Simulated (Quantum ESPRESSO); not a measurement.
# AlN under biaxial strain, [001] free, part 2 of 3

How do the gap, the valleys and the masses of AlN change in a film strained to its substrate, grown along [001]? The cell was relaxed beforehand at this level; its volume lies 0.3 % over that of the starting entry.

Quantum ESPRESSO 7.5; DFT PBEsol, scalar-relativistic, plane waves, GBRV ultrasoft pseudopotentials.

So far, gap (eV): step 4 (band edges, strain +0 %) 4.07; step 6 (strain -0.005) 4.18; step 8 (strain 0.005) 3.97.

The database entry behind the starting cell differs from later determinations by our own check (inner coordinate u about 0.002 short), so it need not match the best structure at ambient conditions.

## 9. Cell, strain -1 %

The cell differs from the one that the last finished run ended in (a 3.131 → 3.084 Å, b 3.131 → 3.084 Å, c 4.973 → 5.017 Å).

relax.in

```
&control
   calculation = 'relax'
   prefix = 'x'
   outdir = './tmp'
   pseudo_dir = './pseudo'
   tprnfor = .true.
   tstress = .true.
   forc_conv_thr = 1.5d-04
   etot_conv_thr = 1.0d-06
   nstep = 40
/
&system
   ibrav = 0
   nat = 4
   ntyp = 2
   ecutwfc = 45.0
   ecutrho = 270.0
   occupations = 'smearing'
   smearing = 'gaussian'
   degauss = 0.001
/
&electrons
   conv_thr = 1.0d-10
   mixing_beta = 0.7
   electron_maxstep = 100
/
&ions
/
ATOMIC_SPECIES
 Al     26.9815  Al.upf
 N      14.0070  N.upf
CELL_PARAMETERS angstrom
     3.083905620    0.000000000    0.000000000
    -1.541952810    2.670740610    0.000000000
     0.000000000    0.000000000    5.017394759
ATOMIC_POSITIONS crystal
 Al     0.333333333   0.666666667  -0.000911579
 Al     0.666666667   0.333333333   0.499088421
 N      0.333333333   0.666666667   0.380911579
 N      0.666666667   0.333333333   0.880911579
K_POINTS automatic
 6 6 4 0 0 0
```

Launch:

```bash
OMP_NUM_THREADS=1 mpirun -n 4 pw.x -nk 4 -in relax.in > relax.out
```

What it wrote:

```text
[banner, memory and clock lines left out]
Program PWSCF v.7.5

     Message from routine setup:
     using ibrav=0 with symmetry is DISCOURAGED, use correct ibrav instead

     G-vector sticks info

     bravais-lattice index     =            0
     lattice parameter (alat)  =       5.8277  a.u.
     unit-cell volume          =     278.8738 (a.u.)^3
     number of atoms/cell      =            4
     number of atomic types    =            2
[...]
(criteria: energy <  1.0E-06 Ry, force <  1.5E-04 Ry/Bohr)

     End of BFGS Geometry Optimization

     Final energy             =     -53.9418816404 Ry

     File ./tmp/x.bfgs deleted, as requested
Begin final coordinates

ATOMIC_POSITIONS (crystal)
[...]
N                0.3333333330        0.6666666670        0.3794432458
N                0.6666666670        0.3333333330        0.8794432458
End final coordinates

     XML data file, charge density, pseudopotentials, collected wavefunctions
[key lines of the parts left out:]
!    total energy              =     -53.94188164 Ry
the Fermi energy is     8.4572 ev
convergence has been achieved in   5 iterations
```

Wall time 5.5 s (4 MPI ranks of Arm Neoverse V2, shared host); peak memory 0.18 GiB; 22 s of CPU time.

Relaxation path:

```
step  energy less that of the first step (eV)  largest force (eV/Å)
   1                                   0.0000                0.1863
   2                                  -0.0021                0.0913
   3                                  -0.0028                0.0039
   4                                  -0.0028                0.0001
```

The relaxed structure:

```cif
data_structure
_symmetry_space_group_name_H-M 'P 1'
_symmetry_Int_Tables_number 1
_cell_length_a 3.0839
_cell_length_b 3.0839
_cell_length_c 5.0174
_cell_angle_alpha 90.000
_cell_angle_beta 90.000
_cell_angle_gamma 120.000
_cell_volume 41.32
loop_
_atom_site_label
_atom_site_type_symbol
_atom_site_fract_x
_atom_site_fract_y
_atom_site_fract_z
_atom_site_occupancy
Al1 Al 0.33333 0.66667 0.00056 1
Al2 Al 0.66667 0.33333 0.50056 1
N3 N 0.33333 0.66667 0.37944 1
N4 N 0.66667 0.33333 0.87944 1
```

With a free strain of +0.58 %, built into this cell, the stress on the free axis is gone.

## 10. Band edges, strain -1 %

bands.in

```
&control
  verbosity = 'high'
   calculation = 'bands'
   prefix = 'x'
   outdir = './tmp'
   pseudo_dir = './pseudo'
/
&system
  nbnd = 18
   ibrav = 0
   nat = 4
   ntyp = 2
   ecutwfc = 45.0
   ecutrho = 270.0
   occupations = 'smearing'
   smearing = 'gaussian'
   degauss = 0.001
/
&electrons
  diago_full_acc = .true.
  diago_thr_init = 1.0d-9
   conv_thr = 1.0d-10
   mixing_beta = 0.7
   electron_maxstep = 100
/
ATOMIC_SPECIES
 Al     26.9815  Al.upf
 N      14.0070  N.upf
CELL_PARAMETERS angstrom
     3.083905620    0.000000000    0.000000000
    -1.541952810    2.670740610    0.000000000
     0.000000000    0.000000000    5.017394759
ATOMIC_POSITIONS crystal
 Al     0.333333333   0.666666667   0.000556754
 Al     0.666666667   0.333333333   0.500556754
 N      0.333333333   0.666666667   0.379443246
 N      0.666666667   0.333333333   0.879443246
K_POINTS crystal
 106
   0.000000000  0.000000000  0.000000000 1
   0.003926551 -0.001963275  0.000000000 1
   0.000000000  0.003400493  0.000000000 1
   0.000000000  0.000000000  0.006388345 1
   0.002776491  0.001016266  0.000000000 1
   0.002776491 -0.003792757  0.000000000 1
   0.002776491 -0.001388245  0.004517242 1
   0.002776491 -0.001388245 -0.004517242 1
      [... 98 more points cut here ...]
```

Launch:

```bash
OMP_NUM_THREADS=1 mpirun -n 4 pw.x -nk 4 -in bands.in > bands.out
```

What it wrote:

```text
[banner, memory and clock lines left out]
Program PWSCF v.7.5

     Atomic positions and unit cell read from directory:
     ./tmp/x.save/

     Message from routine setup:
     using ibrav=0 with symmetry is DISCOURAGED, use correct ibrav instead

     G-vector sticks info

     bravais-lattice index     =            0
     lattice parameter (alat)  =       5.8277  a.u.
     unit-cell volume          =     278.8738 (a.u.)^3
     number of atoms/cell      =            4
     number of atomic types    =            2
     number of electrons       =        16.00
[...]
-8.1310  -5.9531   0.9338   6.3512   6.3517   6.9825   6.9833   7.0590
[...]
21.6510  21.6603

          k = 0.0000 0.0039 0.0000 (  1389 PWs)   bands (ev):

[...]
21.6510  21.6603

          k = 0.0000 0.0000 0.0039 (  1389 PWs)   bands (ev):

[...]
21.6620  21.6620

     [... levels at further points cut ...]
          k = 0.0085-0.0085-0.0085 (  1392 PWs)   bands (ev):

    -8.1289  -5.9539   0.9381   6.3451   6.3502   6.9751   6.9828   7.0541
    11.3479  13.9123  17.6051  18.3430  18.3595  19.8264  20.2862  20.2933
    21.5899  21.6557

     XML data file, pseudopotentials, collected wavefunctions
```

It took 5 s on 4 MPI ranks; peak memory 0.18 GiB; 20 s of CPU time.

Principal masses from central differences at 0.008 and 0.03 1/Å; none where several bands meet, where no mass tensor could be fitted or where the gap at the point is too small for a parabola; 0.04 and 0.08 1/Å away from Γ, extrapolated to zero step, since the plane-wave count jumps with k. Band extrema:

```csv
band,point,k1,k2,k3,valleys in the zone,degeneracy,E - E_VBM (eV),direct gap there (eV),m1 (m_e),m2 (m_e),m3 (m_e),DOS mass of one valley (m_e),conductivity mass (m_e),non-parabolicity (1/eV)
conduction,Γ,0,0,0,1,1,4.277,4.277,0.284,0.309,0.309,0.3,0.3,-
valence,Γ,0,0,0,1,1,0,4.277,0.241,7.03,7.03,2.28,0.676,-
```

The gap is 4.277 eV, +203 meV against the first member of the series.

## 11. Cell, strain +1 %

The cell differs from the one that the last finished run ended in (a 3.084 → 3.146 Å, b 3.084 → 3.146 Å, c 5.017 → 4.958 Å).

Edit relax.in of step 9 so:

```diff
@@ -32,5 +32,5 @@
 CELL_PARAMETERS angstrom
-     3.083905620    0.000000000    0.000000000
-    -1.541952810    2.670740610    0.000000000
-     0.000000000    0.000000000    5.017394759
+     3.146206743    0.000000000    0.000000000
+    -1.573103371    2.724694965    0.000000000
+     0.000000000    0.000000000    4.957653157
 ATOMIC_POSITIONS crystal
```

Launch:

```bash
OMP_NUM_THREADS=1 mpirun -n 4 pw.x -nk 4 -in relax.in > relax.out
```

What it wrote:

```text
[banner, memory and clock lines left out]
Program PWSCF v.7.5

     Message from routine setup:
     using ibrav=0 with symmetry is DISCOURAGED, use correct ibrav instead

     G-vector sticks info

     bravais-lattice index     =            0
     lattice parameter (alat)  =       5.9455  a.u.
     unit-cell volume          =     286.7992 (a.u.)^3
     number of atoms/cell      =            4
     number of atomic types    =            2
[...]
(criteria: energy <  1.0E-06 Ry, force <  1.5E-04 Ry/Bohr)

     End of BFGS Geometry Optimization

     Final energy             =     -53.9419469871 Ry

     File ./tmp/x.bfgs deleted, as requested
Begin final coordinates

ATOMIC_POSITIONS (crystal)
[...]
N                0.3333333330        0.6666666670        0.3824065236
N                0.6666666670        0.3333333330        0.8824065236
End final coordinates

     XML data file, charge density, pseudopotentials, collected wavefunctions
[key lines of the parts left out:]
!    total energy              =     -53.94194699 Ry
the Fermi energy is     7.9109 ev
convergence has been achieved in   5 iterations
```

Wall time 5.6 s (4 MPI ranks); peak memory 0.19 GiB; 22 s of CPU time.

With a free strain of -0.61 %, built into this cell, the stress on the free axis is gone.

## 12. Band edges, strain +1 %

bands.in

```
&control
  verbosity = 'high'
   calculation = 'bands'
   prefix = 'x'
   outdir = './tmp'
   pseudo_dir = './pseudo'
/
&system
  nbnd = 18
   ibrav = 0
   nat = 4
   ntyp = 2
   ecutwfc = 45.0
   ecutrho = 270.0
   occupations = 'smearing'
   smearing = 'gaussian'
   degauss = 0.001
/
&electrons
  diago_full_acc = .true.
  diago_thr_init = 1.0d-9
   conv_thr = 1.0d-10
   mixing_beta = 0.7
   electron_maxstep = 100
/
ATOMIC_SPECIES
 Al     26.9815  Al.upf
 N      14.0070  N.upf
CELL_PARAMETERS angstrom
     3.146206743    0.000000000    0.000000000
    -1.573103371    2.724694965    0.000000000
     0.000000000    0.000000000    4.957653157
ATOMIC_POSITIONS crystal
 Al     0.333333333   0.666666667  -0.002406524
 Al     0.666666667   0.333333333   0.497593476
 N      0.333333333   0.666666667   0.382406524
 N      0.666666667   0.333333333   0.882406524
K_POINTS crystal
 106
   0.000000000  0.000000000  0.000000000 1
   0.004005875 -0.002002937  0.000000000 1
   0.000000000  0.003469189  0.000000000 1
   0.000000000  0.000000000  0.006312280 1
   0.002832581  0.001036797  0.000000000 1
   0.002832581 -0.003869378  0.000000000 1
   0.002832581 -0.001416291  0.004463456 1
   0.002832581 -0.001416291 -0.004463456 1
      [... 98 more points cut here ...]
```

Launch:

```bash
OMP_NUM_THREADS=1 mpirun -n 4 pw.x -nk 4 -in bands.in > bands.out
```

What it wrote:

```text
[banner, memory and clock lines left out]
Program PWSCF v.7.5

     Atomic positions and unit cell read from directory:
     ./tmp/x.save/

     Message from routine setup:
     using ibrav=0 with symmetry is DISCOURAGED, use correct ibrav instead

     G-vector sticks info

     bravais-lattice index     =            0
     lattice parameter (alat)  =       5.9455  a.u.
     unit-cell volume          =     286.7992 (a.u.)^3
     number of atoms/cell      =            4
     number of atomic types    =            2
     number of electrons       =        16.00
[...]
-8.2547  -6.0288   0.8888   5.9035   5.9040   6.6181   6.6189   6.9606
[...]
20.9555  20.9657

          k = 0.0000 0.0040 0.0000 (  1461 PWs)   bands (ev):

[...]
20.9555  20.9657

          k = 0.0000 0.0000 0.0040 (  1460 PWs)   bands (ev):

[...]
20.9674  20.9674

     [... levels at further points cut ...]
          k = 0.0087-0.0087-0.0087 (  1460 PWs)   bands (ev):

    -8.2527  -6.0297   0.8930   5.8975   5.9024   6.6108   6.6184   6.9553
    10.8442  13.0952  17.3136  17.5441  17.5598  19.5373  19.5440  19.8825
    20.8942  20.9613

     XML data file, pseudopotentials, collected wavefunctions
```

The job ended after 5.1 s (4 MPI ranks; peak memory 0.19 GiB; 20 s of CPU time).

Principal masses from central differences at 0.008 and 0.03 1/Å; none where several bands meet, where no mass tensor could be fitted or where the gap at the point is too small for a parabola; 0.04 and 0.08 1/Å away from Γ, extrapolated to zero step, since the plane-wave count jumps with k. Band extrema:

```
      band  point  k1  k2  k3  valleys in the zone  degeneracy  E - E_VBM (eV)  direct gap there (eV)  m1 (m_e)  m2 (m_e)  m3 (m_e)  DOS mass of one valley (m_e)  conductivity mass (m_e)  non-parabolicity (1/eV)
conduction      Γ   0   0   0                    1           1           3.872                  3.872     0.288     0.291     0.291                          0.29                     0.29                        -
   valence      Γ   0   0   0                    1           1               0                  3.872     0.243      3.68      3.68                          1.49                    0.643                        -
```

The gap is 3.872 eV, -203 meV against the first member of the series.

## 13. Cell, strain -1.5 %

The cell differs from the one that the last finished run ended in (a 3.146 → 3.068 Å, b 3.146 → 3.068 Å, c 4.958 → 5.031 Å).

Edit relax.in of step 11 so:

```diff
@@ -32,5 +32,5 @@
 CELL_PARAMETERS angstrom
-     3.146206743    0.000000000    0.000000000
-    -1.573103371    2.724694965    0.000000000
-     0.000000000    0.000000000    4.957653157
+     3.068330339    0.000000000    0.000000000
+    -1.534165169    2.657252021    0.000000000
+     0.000000000    0.000000000    5.031400976
 ATOMIC_POSITIONS crystal
```

Launch:

```bash
OMP_NUM_THREADS=1 mpirun -n 4 pw.x -nk 4 -in relax.in > relax.out
```

What it wrote:

```text
[banner, memory and clock lines left out]
Program PWSCF v.7.5

     Message from routine setup:
     using ibrav=0 with symmetry is DISCOURAGED, use correct ibrav instead

     G-vector sticks info

     bravais-lattice index     =            0
     lattice parameter (alat)  =       5.7983  a.u.
     unit-cell volume          =     276.8346 (a.u.)^3
     number of atoms/cell      =            4
     number of atomic types    =            2
[...]
(criteria: energy <  1.0E-06 Ry, force <  1.5E-04 Ry/Bohr)

     End of BFGS Geometry Optimization

     Final energy             =     -53.9407359308 Ry

     File ./tmp/x.bfgs deleted, as requested
Begin final coordinates

ATOMIC_POSITIONS (crystal)
[...]
N                0.3333333330        0.6666666670        0.3787175569
N                0.6666666670        0.3333333330        0.8787175569
End final coordinates

     XML data file, charge density, pseudopotentials, collected wavefunctions
[key lines of the parts left out:]
!    total energy              =     -53.94073593 Ry
the Fermi energy is     8.6007 ev
convergence has been achieved in   5 iterations
```

Elapsed: 5.6 s, on 4 MPI ranks; peak memory 0.19 GiB; 22 s of CPU time.

With a free strain of +0.86 %, built into this cell, the stress on the free axis is gone.

## 14. Band edges, strain -1.5 %

bands.in

```
&control
  verbosity = 'high'
   calculation = 'bands'
   prefix = 'x'
   outdir = './tmp'
   pseudo_dir = './pseudo'
/
&system
  nbnd = 18
   ibrav = 0
   nat = 4
   ntyp = 2
   ecutwfc = 45.0
   ecutrho = 270.0
   occupations = 'smearing'
   smearing = 'gaussian'
   degauss = 0.001
/
&electrons
  diago_full_acc = .true.
  diago_thr_init = 1.0d-9
   conv_thr = 1.0d-10
   mixing_beta = 0.7
   electron_maxstep = 100
/
ATOMIC_SPECIES
 Al     26.9815  Al.upf
 N      14.0070  N.upf
CELL_PARAMETERS angstrom
     3.068330339    0.000000000    0.000000000
    -1.534165169    2.657252021    0.000000000
     0.000000000    0.000000000    5.031400976
ATOMIC_POSITIONS crystal
 Al     0.333333333   0.666666667   0.001282443
 Al     0.666666667   0.333333333   0.501282443
 N      0.333333333   0.666666667   0.378717557
 N      0.666666667   0.333333333   0.878717557
K_POINTS crystal
 106
   0.000000000  0.000000000  0.000000000 1
   0.003906720 -0.001953360  0.000000000 1
   0.000000000  0.003383318  0.000000000 1
   0.000000000  0.000000000  0.006406179 1
   0.002762468  0.001011133  0.000000000 1
   0.002762468 -0.003773601  0.000000000 1
   0.002762468 -0.001381234  0.004529852 1
   0.002762468 -0.001381234 -0.004529852 1
      [... 98 more points cut here ...]
```

Launch:

```bash
OMP_NUM_THREADS=1 mpirun -n 4 pw.x -nk 4 -in bands.in > bands.out
```

What it wrote:

```text
[banner, memory and clock lines left out]
Program PWSCF v.7.5

     Atomic positions and unit cell read from directory:
     ./tmp/x.save/

     Message from routine setup:
     using ibrav=0 with symmetry is DISCOURAGED, use correct ibrav instead

     G-vector sticks info

     bravais-lattice index     =            0
     lattice parameter (alat)  =       5.7983  a.u.
     unit-cell volume          =     276.8346 (a.u.)^3
     number of atoms/cell      =            4
     number of atomic types    =            2
     number of electrons       =        16.00
[...]
-8.0975  -5.9299   0.9473   6.4706   6.4712   7.0821   7.0833   7.0859
[...]
21.8345  21.8436

          k = 0.0000 0.0039 0.0000 (  1389 PWs)   bands (ev):

[...]
21.8345  21.8436

          k = 0.0000 0.0000 0.0039 (  1389 PWs)   bands (ev):

[...]
21.8452  21.8452

     [... levels at further points cut ...]
          k = 0.0085-0.0085-0.0085 (  1389 PWs)   bands (ev):

    -8.0954  -5.9307   0.9516   6.4646   6.4696   7.0718   7.0828   7.0840
    11.4755  14.1273  17.6850  18.5524  18.5691  19.8305  20.4852  20.4923
    21.7737  21.8389

     XML data file, pseudopotentials, collected wavefunctions
```

Run time: 5 s. Hardware: 4 MPI ranks; peak memory 0.19 GiB.

Principal masses from central differences at 0.008 and 0.03 1/Å; none where several bands meet, where no mass tensor could be fitted or where the gap at the point is too small for a parabola; 0.04 and 0.08 1/Å away from Γ, extrapolated to zero step, since the plane-wave count jumps with k. Band extrema:

```csv
band,point,k1,k2,k3,valleys in the zone,degeneracy,E - E_VBM (eV),direct gap there (eV),m1 (m_e),m2 (m_e),m3 (m_e),DOS mass of one valley (m_e),conductivity mass (m_e),non-parabolicity (1/eV)
conduction,Γ,0,0,0,1,1,4.379,4.379,0.282,0.314,0.314,0.303,0.303,-
valence,Γ,0,0,0,1,1,0,4.379,-,-,-,-,-,-
```

The gap is 4.379 eV, +304 meV against the first member of the series. An edge has no usable curvature at the listed point, so the true extremum may lie a little off it.

## 15. Cell, strain +1.5 %

The cell differs from the one that the last finished run ended in (a 3.068 → 3.162 Å, b 3.068 → 3.162 Å, c 5.031 → 4.941 Å).

Edit relax.in of step 13 so:

```diff
@@ -32,5 +32,5 @@
 CELL_PARAMETERS angstrom
-     3.068330339    0.000000000    0.000000000
-    -1.534165169    2.657252021    0.000000000
-     0.000000000    0.000000000    5.031400976
+     3.161782024    0.000000000    0.000000000
+    -1.580891012    2.738183554    0.000000000
+     0.000000000    0.000000000    4.941313166
 ATOMIC_POSITIONS crystal
```

Launch:

```bash
OMP_NUM_THREADS=1 mpirun -n 4 pw.x -nk 4 -in relax.in > relax.out
```

What it wrote:

```text
[banner, memory and clock lines left out]
Program PWSCF v.7.5

     Message from routine setup:
     using ibrav=0 with symmetry is DISCOURAGED, use correct ibrav instead

     G-vector sticks info

     bravais-lattice index     =            0
     lattice parameter (alat)  =       5.9749  a.u.
     unit-cell volume          =     288.6911 (a.u.)^3
     number of atoms/cell      =            4
     number of atomic types    =            2
[...]
(criteria: energy <  1.0E-06 Ry, force <  1.5E-04 Ry/Bohr)

     End of BFGS Geometry Optimization

     Final energy             =     -53.9409175002 Ry

     File ./tmp/x.bfgs deleted, as requested
Begin final coordinates

ATOMIC_POSITIONS (crystal)
[...]
N                0.3333333330        0.6666666670        0.3831770826
N                0.6666666670        0.3333333330        0.8831770826
End final coordinates

     XML data file, charge density, pseudopotentials, collected wavefunctions
[key lines of the parts left out:]
!    total energy              =     -53.94091750 Ry
the Fermi energy is     7.7819 ev
convergence has been achieved in   5 iterations
```

Wall time 5.3 s (4 MPI ranks); peak memory 0.19 GiB.

With a free strain of -0.94 %, built into this cell, the stress on the free axis is gone.

(Continued in part 3 of 3.)

[Launcher and loader lines and one remark on files are left out of these logs.]

[Logs are printed without paths, hosts, clocks, repeated set-up lines and the standing remarks that a program may print on its own settings, such as how far it seeks lower states.]

[Hosts, paths, dates, database ids (printed as entryN), source tags and the programs' standing remarks are cut or masked in the printed files.]
